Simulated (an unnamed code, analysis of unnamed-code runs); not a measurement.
**A hop of Li in Ge3N4 (P6_3/m), charge +1**

How high is the barrier when Li changes place in Ge3N4 (P6_3/m)? The case: Li_i hop between interstitial places, charge +1, in a cell of 56 host atoms with 1 Li put in.

Method: plane-wave PAW DFT, PBEsol; nudged elastic band between two relaxed defect structures at fixed charge in a uniform background; PAW set soft_1, in the unnamed code.

## (1) The structure

The cell holds 57 atoms: 24 Ge, 32 N and 1 Li. Cell: a = 8.057 Å, b = 8.057 Å, c = 12.339 Å, α = 90.0°, β = 90.0°, γ = 120.0°. It derives from Ge3N4 (space group P6_3/m). Nearest the centre at fractional (0.997, 0.033, 0.456): Li57 at 0.61 Å, N23 at 2.45 Å, N28 at 2.45 Å, Ge15 at 2.60 Å, N39 at 2.63 Å, N26 at 2.85 Å, N25 at 2.89 Å, Ge19 at 2.92 Å. The cell carries charge +1.

Structure file:

```xyz
57
Lattice="8.0573 0.0000 0.0000 -4.0286 6.9778 0.0000 0.0000 0.0000 12.3386" Properties=species:S:1:pos:R:3 pbc="T T T"
Ge    5.7366    1.6549    2.3135
Ge    1.4352    5.7955    0.7712
Ge    0.2728    2.8372    0.7712
Ge    3.7558    4.1406    2.3135
Ge    2.5935    1.1823    2.3135
Ge   -1.7080    5.3229    0.7712
N     4.0286    2.3259    2.3135
N     0.0000    4.6519    0.7712
N     1.4706    6.7978    2.3135
N     2.9055    4.6725    0.7712
N     6.6223    2.1253    0.7712
N    -2.5937    4.8525    2.3135
N     2.5580    0.1800    0.7712
N     1.1231    2.3053    2.3135
Ge    5.7366    1.6549    5.3981
Ge    1.4352    5.7955    3.8558
Ge    0.2728    2.8372    3.8558
Ge    3.7558    4.1406    5.3981
Ge    2.5935    1.1823    5.3981
Ge   -1.7080    5.3229    3.8558
N     4.0286    2.3259    5.3981
N     0.0000    4.6519    3.8558
N     1.4706    6.7978    5.3981
N     2.9055    4.6725    3.8558
N     6.6223    2.1253    3.8558
N    -2.5937    4.8525    5.3981
N     2.5580    0.1800    3.8558
N     1.1231    2.3053    5.3981
Ge    5.7366    1.6549    8.4828
Ge    1.4352    5.7955    6.9405
Ge    0.2728    2.8372    6.9405
Ge    3.7558    4.1406    8.4828
Ge    2.5935    1.1823    8.4828
Ge   -1.7080    5.3229    6.9405
N     4.0286    2.3259    8.4828
N     0.0000    4.6519    6.9405
N     1.4706    6.7978    8.4828
N     2.9055    4.6725    6.9405
N     6.6223    2.1253    6.9405
N    -2.5937    4.8525    8.4828
N     2.5580    0.1800    6.9405
N     1.1231    2.3053    8.4828
Ge    5.7366    1.6549   11.5674
Ge    1.4352    5.7955   10.0251
Ge    0.2728    2.8372   10.0251
Ge    3.7558    4.1406   11.5674
Ge    2.5935    1.1823   11.5674
Ge   -1.7080    5.3229   10.0251
N     4.0286    2.3259   11.5674
N     0.0000    4.6519   10.0251
N     1.4706    6.7978   11.5674
N     2.9055    4.6725   10.0251
N     6.6223    2.1253   10.0251
N    -2.5937    4.8525   11.5674
N     2.5580    0.1800   10.0251
N     1.1231    2.3053   11.5674
Li    4.0286    6.9778    6.1693
```

The cell's shortest repeat is 8.1 Å.

## (2) Relaxation of the start point, charge +1

The ends come first: from an unrelaxed start the top is counted from too high an energy, and the barrier comes out too low. Small random displacements break the symmetry of the ideal sites, so that the defect can distort if it gains by it. The charge of +1 is set by the electron count, and a uniform background keeps the cell neutral.

qp1.start/input.yaml

```yaml
crystal:
  lattice:
    - [8.05725114, -3.0e-08, 0.0]
    - [-4.02862554, 6.97778418, 0.0]
    - [0.0, 0.0, 12.33860571]
  atoms:
    - { symbol: Ge, position: [0.83056246, 0.23716216, 0.1875] }
    - { symbol: Ge, position: [0.5934003, 0.83056246, 0.0625] }
    - { symbol: Ge, position: [0.23716216, 0.4065997, 0.0625] }
    - { symbol: Ge, position: [0.76283784, 0.5934003, 0.1875] }
    - { symbol: Ge, position: [0.4065997, 0.16943754, 0.1875] }
    - { symbol: Ge, position: [0.16943754, 0.76283784, 0.0625] }
    - { symbol: "N", position: [0.66666667, 0.33333333, 0.1875] }
    - { symbol: "N", position: [0.33333333, 0.66666667, 0.0625] }
    - { symbol: "N", position: [0.66961934, 0.97420195, 0.1875] }
    - { symbol: "N", position: [0.69541739, 0.66961934, 0.0625] }
    - { symbol: "N", position: [0.97420195, 0.30458261, 0.0625] }
    - { symbol: "N", position: [0.02579805, 0.69541739, 0.1875] }
    - { symbol: "N", position: [0.33038066, 0.02579805, 0.0625] }
    - { symbol: "N", position: [0.30458261, 0.33038066, 0.1875] }
    - { symbol: Ge, position: [0.83056246, 0.23716216, 0.4375] }
    - { symbol: Ge, position: [0.5934003, 0.83056246, 0.3125] }
    - { symbol: Ge, position: [0.23716216, 0.4065997, 0.3125] }
    - { symbol: Ge, position: [0.76283784, 0.5934003, 0.4375] }
    - { symbol: Ge, position: [0.4065997, 0.16943754, 0.4375] }
    - { symbol: Ge, position: [0.16943754, 0.76283784, 0.3125] }
    - { symbol: "N", position: [0.66666667, 0.33333333, 0.4375] }
    - { symbol: "N", position: [0.33333333, 0.66666667, 0.3125] }
    - { symbol: "N", position: [0.66961934, 0.97420195, 0.4375] }
    - { symbol: "N", position: [0.69541739, 0.66961934, 0.3125] }
    - { symbol: "N", position: [0.97420195, 0.30458261, 0.3125] }
    - { symbol: "N", position: [0.02579805, 0.69541739, 0.4375] }
    - { symbol: "N", position: [0.33038066, 0.02579805, 0.3125] }
    - { symbol: "N", position: [0.30458261, 0.33038066, 0.4375] }
    - { symbol: Ge, position: [0.83056246, 0.23716216, 0.6875] }
    - { symbol: Ge, position: [0.5934003, 0.83056246, 0.5625] }
    - { symbol: Ge, position: [0.23716216, 0.4065997, 0.5625] }
    - { symbol: Ge, position: [0.76283784, 0.5934003, 0.6875] }
    - { symbol: Ge, position: [0.4065997, 0.16943754, 0.6875] }
    - { symbol: Ge, position: [0.16943754, 0.76283784, 0.5625] }
    - { symbol: "N", position: [0.66666667, 0.33333333, 0.6875] }
    - { symbol: "N", position: [0.33333333, 0.66666667, 0.5625] }
    - { symbol: "N", position: [0.66961934, 0.97420195, 0.6875] }
    - { symbol: "N", position: [0.69541739, 0.66961934, 0.5625] }
    - { symbol: "N", position: [0.97420195, 0.30458261, 0.5625] }
    - { symbol: "N", position: [0.02579805, 0.69541739, 0.6875] }
    - { symbol: "N", position: [0.33038066, 0.02579805, 0.5625] }
    - { symbol: "N", position: [0.30458261, 0.33038066, 0.6875] }
    - { symbol: Ge, position: [0.83056246, 0.23716216, 0.9375] }
    - { symbol: Ge, position: [0.5934003, 0.83056246, 0.8125] }
    - { symbol: Ge, position: [0.23716216, 0.4065997, 0.8125] }
    - { symbol: Ge, position: [0.76283784, 0.5934003, 0.9375] }
    - { symbol: Ge, position: [0.4065997, 0.16943754, 0.9375] }
    - { symbol: Ge, position: [0.16943754, 0.76283784, 0.8125] }
    - { symbol: "N", position: [0.66666667, 0.33333333, 0.9375] }
    - { symbol: "N", position: [0.33333333, 0.66666667, 0.8125] }
    - { symbol: "N", position: [0.66961934, 0.97420195, 0.9375] }
    - { symbol: "N", position: [0.69541739, 0.66961934, 0.8125] }
    - { symbol: "N", position: [0.97420195, 0.30458261, 0.8125] }
    - { symbol: "N", position: [0.02579805, 0.69541739, 0.9375] }
    - { symbol: "N", position: [0.33038066, 0.02579805, 0.8125] }
    - { symbol: "N", position: [0.30458261, 0.33038066, 0.9375] }
    - { symbol: Li, position: [1.0, 1.0, 0.5] }
total_charge: 1
basis:
  ecutwfc: 420
  xc_grid: 2
hamiltonian:
  xc: pbesol
  pseudopotentials: { kind: paw, paw: { folder: soft_1 }, xc_functional: pbe }
kpoints:
  mp_grid: { grid: [1, 1, 1], shift: [0.25, 0.25, 0.25] }
scf:
  occupations: { method: fixed }
  max_iter: 120
output:
  forces: true
relax:
  f_tol: 0.02
  max_steps: 70
  random_displacement: { amplitude: 0.03, seed: 5743 }
```

Run with:

```bash
dft run input.yaml --threads 4 --pin off --max-ram 8478MiB --backend cpu --events-out ev --progress --plain --runs-dir out
```

Numbers of over 12 decimals in the logs are rounded to 6 here.

The program printed:

```text
[... repeated set-up lines and file paths are left out, and long positions are rounded to six places ...]
The last accepted step is kept in <dir> (removed where the run ends without a failure and the disk answers)
Engine: dft, x86_64-unknown-linux-gnu
Pseudopotentials: kind: paw
Pseudopotential: Ge, paw, valence charge 14, recommended cutoff 420 eV (normal), soft_1/Ge.paw
Pseudopotential: N, paw, valence charge 5, recommended cutoff 420 eV (normal), soft_1/N.paw
Pseudopotential: Li, paw, valence charge 3, recommended cutoff 420 eV (normal), soft_1/Li.paw
Functional definition: PBEsol
  exchange = pbesol_x
  correlation = pbesol_c
Crystal: 57 atoms, lattice volume = 693.698 Å³
Basis set: ecut = 420 eV, 13655 PW (Γ), exchange–correlation on 108×108×180 points (8 copies of the dense FFT grid, shifted against one another)
Bands: 306, of which v1, the nominal top of the filled ones, is band 249 counted from 1 (248 counted from 0)
Symmetry: 1 space group operations
k-points: 1
Non-local potential: Ge, projectors of the file, l = 0: 2, l = 1: 2, l = 2: 3, l = 3: 1
Non-local potential: N, projectors of the file, l = 0: 2, l = 1: 2, l = 2: 1
Non-local potential: Li, projectors of the file, l = 0: 3, l = 1: 2, l = 2: 1
PAW form: soft (Blöchl's): semilocal exchange-correlation on the pseudo side does not see the compensation charge
PAW frozen core: Ge, regenerated for the run's functional, and the local potential with it (the file was generated under x = pbe(κ = 0.804, μ = 0.219515), c = pbe(β = 0.066725))
PAW frozen core: N, regenerated for the run's functional, and the local potential with it (the file was generated under x = pbe(κ = 0.804, μ = 0.219515), c = pbe(β = 0.066725))
PAW one-centre angular grid: Ge, 590 points (default); XC on 64 Gauss nodes
PAW one-centre angular grid: N, 110 points (default); XC on 64 Gauss nodes
PAW one-centre angular grid: Li, 110 points (default); XC on 64 Gauss nodes
Initial density: superposition of atomic densities (chi_scale 0.1, normalization cell, long waves kept (reshape's long-wave potential 0.24 eV rms))
Initial wavefunctions: pseudopotential atomic-orbital guess
Functional: x = pbesol(κ = 0.804, μ = 0.123457), c = pbesol(β = 0.046)
SCF iter   1: F=—  HF=-114443.465732 eV  |F-HF|=—  |Δ(HF+E_count)|=         —  Δρ=1.18e-1  dr2=8.78e1  ethr=3.10e-3  ⟨swp⟩=5.0  Hψ=929  notcnv=0  defer=53
preconditioner: auto → Resta (q_TF=auto, 2.582 Å⁻¹)  ε∞=3.1  [insulator: Δε(μ)=4.141 eV  Ē_g=21.712 eV  n_scr=196 (ndim 8)  ℏωp=31.4 eV  f_vac=0.039  ε∞_Penn≈3.1]
SCF iter   2: F=—  HF=-114419.154175 eV  |F-HF|=—  |Δ(HF+E_count)|=    2.43e1  Δρ=4.40e-2  dr2=6.75e0  ethr=3.10e-3  ⟨swp⟩=3.0  Hψ=468  notcnv=0  defer=54
SCF iter   3: F=—  HF=-114417.877525 eV  |F-HF|=—  |Δ(HF+E_count)|=    1.28e0  Δρ=1.95e-2  dr2=1.64e0  ethr=1.36e-3  ⟨swp⟩=2.0  Hψ=257  notcnv=0  defer=54
SCF iter   4: F=—  HF=-114417.591840 eV  |F-HF|=—  |Δ(HF+E_count)|=   2.86e-1  Δρ=2.44e-3  dr2=5.08e-2  ethr=3.29e-4  ⟨swp⟩=2.0  Hψ=352  notcnv=0  defer=55
SCF iter   5: F=—  HF=-114417.570324 eV  |F-HF|=—  |Δ(HF+E_count)|=   2.15e-2  Δρ=1.58e-3  dr2=1.46e-2  ethr=1.02e-5  ⟨swp⟩=3.0  Hψ=506  notcnv=0  defer=55
SCF iter   6: F=—  HF=-114417.584240 eV  |F-HF|=—  |Δ(HF+E_count)|=   1.39e-2  Δρ=4.89e-4  dr2=2.10e-3  ethr=2.92e-6  ⟨swp⟩=2.0  Hψ=384  notcnv=0  defer=55
SCF iter   7: F=—  HF=-114417.585117 eV  |F-HF|=—  |Δ(HF+E_count)|=   8.77e-4  Δρ=2.34e-4  dr2=5.00e-4  ethr=4.22e-7  ⟨swp⟩=2.0  Hψ=424  notcnv=0  defer=55
SCF iter   8: F=—  HF=-114417.585442 eV  |F-HF|=—  |Δ(HF+E_count)|=   3.25e-4  Δρ=6.07e-5  dr2=5.78e-5  ethr=1.00e-7  ⟨swp⟩=2.0  Hψ=380  notcnv=0  defer=55
SCF iter   9: F=—  HF=-114417.585590 eV  |F-HF|=—  |Δ(HF+E_count)|=   1.49e-4  Δρ=3.58e-5  dr2=1.24e-5  ethr=2.01e-9  ⟨swp⟩=5.0  Hψ=988  notcnv=0
SCF iter  10: F=-114417.585603 eV  HF=-114417.585603 eV  |F-HF|=1.71e-7  |Δ(HF+E_count)|=   1.28e-5  Δρ=1.80e-5  dr2=2.59e-6  ethr=2.01e-9  ⟨swp⟩=4.0  Hψ=906  notcnv=0
SCF 1 converged in 10 iterations: F = -114417.585603 eV  dr2 = 2.59e-6
  greatest PAW one-centre occupation: 0.999 electrons in one spin orbital (limit 2), on the Li atom at site 56 (counted from 0), in its partial waves of l = 0
relax step   1: F+E_penalty+E_count = -114417.58560305 eV  Δ(F+E_penalty+E_count) = +0.000e0 eV  max|allowed force component| = 1.890e0 eV/Å  Δτ_max = 0.0000 Å  (10 SCF iters, dr2 threshold 1.00e-5 eV, accepted)
[... the SCF cycles and remarks between the steps are left out from here to the last step ...]
relax step   2: F+E_penalty+E_count = -114418.34344254 eV  Δ(F+E_penalty+E_count) = -7.578e-1 eV  max|allowed force component| = 9.834e-1 eV/Å  Δτ_max = 0.0948 Å  (5 SCF iters, dr2 threshold 1.00e-4 eV, accepted)
relax step   3: F+E_penalty+E_count = -114418.53061360 eV  Δ(F+E_penalty+E_count) = -1.872e-1 eV  max|allowed force component| = 2.661e-1 eV/Å  Δτ_max = 0.1207 Å  (5 SCF iters, dr2 threshold 6.04e-5 eV, accepted)
relax step   4: F+E_penalty+E_count = -114418.55672691 eV  Δ(F+E_penalty+E_count) = -2.611e-2 eV  max|allowed force component| = 5.079e-2 eV/Å  Δτ_max = 0.0552 Å  (6 SCF iters, dr2 threshold 5.18e-6 eV, accepted)
relax step   5: F+E_penalty+E_count = -114418.55202395 eV  Δ(F+E_penalty+E_count) = +4.703e-3 eV  max|allowed force component| = 7.737e-2 eV/Å  Δτ_max = 0.0345 Å  (8 SCF iters, rejected (line search))
relax step   6: F+E_penalty+E_count = -114418.55909186 eV  Δ(F+E_penalty+E_count) = -2.365e-3 eV  max|allowed force component| = 2.393e-2 eV/Å  Δτ_max = 0.0172 Å  (8 SCF iters, accepted)
SCF iter   1: F=—  HF=-114418.559361 eV  |F-HF|=—  |Δ(HF+E_count)|=         —  Δρ=5.28e-4  dr2=8.36e-4  ethr=2.46e-6  ⟨swp⟩=3.0  Hψ=471  notcnv=0  defer=55
SCF iter   2: F=—  HF=-114418.559219 eV  |F-HF|=—  |Δ(HF+E_count)|=   1.42e-4  Δρ=2.58e-4  dr2=1.99e-4  ethr=1.68e-7  ⟨swp⟩=3.0  Hψ=582  notcnv=0  defer=52
SCF iter   3: F=—  HF=-114418.559210 eV  |F-HF|=—  |Δ(HF+E_count)|=   8.98e-6  Δρ=6.37e-5  dr2=2.61e-5  ethr=3.99e-8  ⟨swp⟩=2.0  Hψ=507  notcnv=0  defer=48
SCF iter   4: F=—  HF=-114418.559402 eV  |F-HF|=—  |Δ(HF+E_count)|=   1.92e-4  Δρ=2.15e-5  dr2=3.01e-6  ethr=5.24e-9  ⟨swp⟩=2.0  Hψ=386  notcnv=0  defer=48
SCF iter   5: F=—  HF=-114418.559402 eV  |F-HF|=—  |Δ(HF+E_count)|=   1.25e-7  Δρ=6.41e-6  dr2=3.29e-7  ethr=6.05e-10  ⟨swp⟩=2.0  Hψ=507  notcnv=0  defer=48
SCF iter   6: F=-114418.559402 eV  HF=-114418.559402 eV  |F-HF|=1.70e-8  |Δ(HF+E_count)|=   3.34e-8  Δρ=2.02e-6  dr2=3.21e-8  ethr=2.01e-11  ⟨swp⟩=4.0  Hψ=912  notcnv=0
SCF 7 converged in 6 iterations: F = -114418.559402 eV  dr2 = 3.21e-8
relax step   7: F+E_penalty+E_count = -114418.55940206 eV  Δ(F+E_penalty+E_count) = -3.102e-4 eV  max|allowed force component| = 1.370e-2 eV/Å  Δτ_max = 0.0142 Å  (6 SCF iters, accepted)
SCF converged after 6 iterations
Free energy (F): -114418.559402 eV
Harris-Foulkes:  -114418.559402 eV  (|F-HF|=1.70e-8)
Internal energy: -114418.559402 eV  (E = F + TS)
E sigma→0 (E₀):  -114418.559402 eV
Fermi energy:    8.703508 eV
--- Per-component energies (eV) ---
  E_band       = -3302.164943
  E_kinetic    = 6368.110768
  E_local      = -60826.646413  (includes V_loc(G=0)·N_el)
  E_nonlocal   = 6514.708212
  E_hartree    = 28256.165689
  E_xc         = -3561.710642
  E_vxc        = -3931.714812  (∫ρ·V_xc dr)
  E_paw        = -51466.314095  (= ΣΔE_a)
  E_vpaw       = -7938.986173  (= ΣTr[D̂ρ^β])
  E_aug_tail   = 0.028524  (compensation charges beyond the density's cutoff)
  E_ewald      = -39725.831114
  E_core_change = 22.929669  (= ΣΔE_core)
  E_smearing   = -0.000000  (= −TS)
  E_closure    = -0.000000  (closes the sum)
  E_deformation_potential = 16.354718  (in the stress; not in F)
  Σ components = -114418.559402   (vs F -114418.559402, Δ=0.00e0)
--- Forces (eV/Å), atoms counted from 1 ---
  atom   1  Ge    -0.00182244    -0.00192247    -0.00335133
  atom   2  Ge     0.00257456    -0.00429423    -0.00105458
  [... 12 atoms left out ...]
  atom  15  Ge    -0.01318914     0.00001602    -0.00361928
  [... 3 atoms left out ...]
  atom  19  Ge     0.00930004     0.00722257     0.00045879
  [... 3 atoms left out ...]
  atom  23  N      0.00056618     0.00669510    -0.00264626
  [... 1 atom left out ...]
  atom  25  N      0.00378933    -0.00167773     0.00234047
  atom  26  N      0.00453149     0.00273736    -0.00479464
  [... 1 atom left out ...]
  atom  28  N     -0.00237895    -0.00956906     0.00354005
  [... 2 atoms left out ...]
  atom  31  Ge     0.00273490     0.01069966     0.01201220
  [... 6 atoms left out ...]
  atom  38  N     -0.00409641    -0.00957507     0.00663826
  atom  39  N      0.00781499    -0.00149602    -0.00563474
  [... 17 atoms left out ...]
  atom  57  Li    -0.00185917    -0.00498120    -0.00123372
  max |Σ_I F_I| component: 9.25e-5 eV/Å
--- Relaxed structure (7 steps of the walk, 6 accepted, 0 SCFs on fresh bases) ---
  F+E_penalty+E_count = -114418.55940206 eV   max|allowed force component| = 1.370e-2 eV/Å
  atoms:
    - { symbol: Ge, position: [0.831454, 0.239088, 0.186574] }
    - { symbol: Ge, position: [0.592478, 0.830984, 0.062421] }
    [... 12 atoms left out ...]
    - { symbol: Ge, position: [0.832462, 0.241302, 0.436348] }
    [... 3 atoms left out ...]
    - { symbol: Ge, position: [0.409019, 0.167593, 0.436254] }
    [... 3 atoms left out ...]
    - { symbol: N, position: [0.681620, 0.974978, 0.437789] }
    [... 1 atom left out ...]
    - { symbol: N, position: [0.975465, 0.310042, 0.312213] }
    - { symbol: N, position: [0.024861, 0.709915, 0.437854] }
    [... 1 atom left out ...]
    - { symbol: N, position: [0.288150, 0.312531, 0.437726] }
    [... 2 atoms left out ...]
    - { symbol: Ge, position: [0.240262, 0.407408, 0.563445] }
    [... 6 atoms left out ...]
    - { symbol: N, position: [0.715502, 0.691146, 0.562094] }
    - { symbol: N, position: [0.974861, 0.286881, 0.562080] }
    [... 17 atoms left out ...]
    - { symbol: Li, position: [1.000070, 0.999615, 0.504942] }
```

Wall time 83 s (4 threads of Intel Xeon Platinum 8259CL at 2.50GHz (Skylake/Cascade Lake), shared host); peak memory 1.4 GiB; 4.7 min of CPU time.

Relaxation path:

```
step  energy less that of the first step (eV)  largest force component (eV/Å)
   1                                   0.0000                          1.8895
   2                                  -0.7578                          0.9834
   3                                  -0.9450                          0.2661
   4                                  -0.9711                          0.0508
   5                                  -0.9664                          0.0774
   6                                  -0.9735                          0.0239
   7                                  -0.9738                          0.0137
```

Relaxation step 5 was tried and not accepted.

The atoms that moved most (Å, from the sites as typed, ahead of the random displacement):

```csv
atom,dx,dy,dz,length
N38,0.076,0.150,-0.005,0.169
N39,0.077,-0.123,-0.006,0.146
N28,-0.060,-0.124,0.002,0.138
N26,-0.065,0.101,0.004,0.121
N41,-0.120,-0.007,-0.005,0.120
N23,0.094,0.006,0.003,0.094
Li57,0.003,-0.002,0.061,0.061
N37,-0.057,0.008,0.003,0.058
```

Neighbours of Li57 at the end:

```csv
atom,distance (Å)
N38,2.497
N39,2.523
N41,2.542
N28,2.565
N26,2.577
N23,2.608
Ge31,2.950
Ge34,2.958
Ge30,2.964
Ge18,2.979
Ge19,2.991
Ge15,2.994
```

This step gave:

* free energy: -114418.5594 eV
* r.m.s. move of the farther half of the atoms: 0.02111 Å
* largest move from the ideal geometry of this structure, a common shift of the far atoms taken out: 0.1686 Å

The relaxation gained 0.974 eV and ended with a largest force component of 0.014 eV/Å.

(Part 1 of 5 ends here.)

[Logs are printed without paths, hosts, clocks, repeated set-up lines and the standing remarks that a program may print on its own settings, such as how far it seeks lower states.]

[Hosts, paths, dates, database ids (printed as entryN), source tags and the programs' standing remarks are cut or masked in the printed files.]
